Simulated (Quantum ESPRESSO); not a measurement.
## KF (Carobbiite): pressure against volume, fitted and tested on a withheld row

System: KF (Carobbiite), 1 K and 1 F in the cell, space group Fm-3m. From the study “KF (Carobbiite): from strain to phonon shift”.

Method: DFT PBE, scalar-relativistic, plane waves, GBRV ultrasoft pseudopotentials (Quantum ESPRESSO 7.5). Settings shared by all rows: cutoff 55 Ry, 8×8×8 k-mesh, fixed occupations, SCF threshold 1.00e-12 Ry.

Each row is one run; the cell is scaled evenly and the fractional positions agree within 0.0002.

The table, with one value held back (times on 4 MPI ranks of Arm Neoverse V2, shared host):

| volume (Å³/atom) | pressure (GPa) | time |
| --- | --- | --- |
| 18.632 | 2.204 | 6.7 s |
| 19.227 | 1.050 | 6.6 s |
| 19.821 | ? | 7.6 s |
| 20.416 | -0.733 | 9.4 s |
| 21.011 | -1.417 | 7.5 s |

**Question.** What pressure should the row at volume = 19.821 Å³/atom hold? Fit a suitable law to the other rows.

**Law.** The bulk modulus is B = −dP/d ln V, and it changes with volume, so the pressure is fitted as a parabola in u = ln(V/19.821). In symbols, P = c0 + c1 u + c2 u², with pressure in GPa.

**Fit.** Least squares on 4 rows gives c0 = 0.080977, c1 = -29.8331 and c2 = 71.8555.

| volume (Å³/atom) | u | computed | fit | computed − fit |
| --- | --- | --- | --- | --- |
| 18.632 | -0.061861 | 2.204 | 2.2015 | 0.0025 |
| 19.227 | -0.030426 | 1.050 | 1.0552 | -0.0052 |
| 20.416 | 0.029577 | -0.733 | -0.7385 | 0.0055 |
| 21.011 | 0.058304 | -1.417 | -1.4142 | -0.0028 |

At V = 19.821, where u = 0, the slope gives B = −dP/d ln V = 29.8 GPa. The fit crosses zero pressure at u = 0.00273, V = 19.88 Å³/atom.

**Prediction.** At volume = 19.821 Å³/atom, u = 0, so the law predicts 0.0810 GPa. The computed value is 0.081 GPa, within one unit of its last digit of the prediction. The row lies between fitted rows, so this is an interpolation.

[Hosts, paths, dates, database ids (printed as entryN), source tags and the programs' standing remarks are cut or masked in the printed files.]
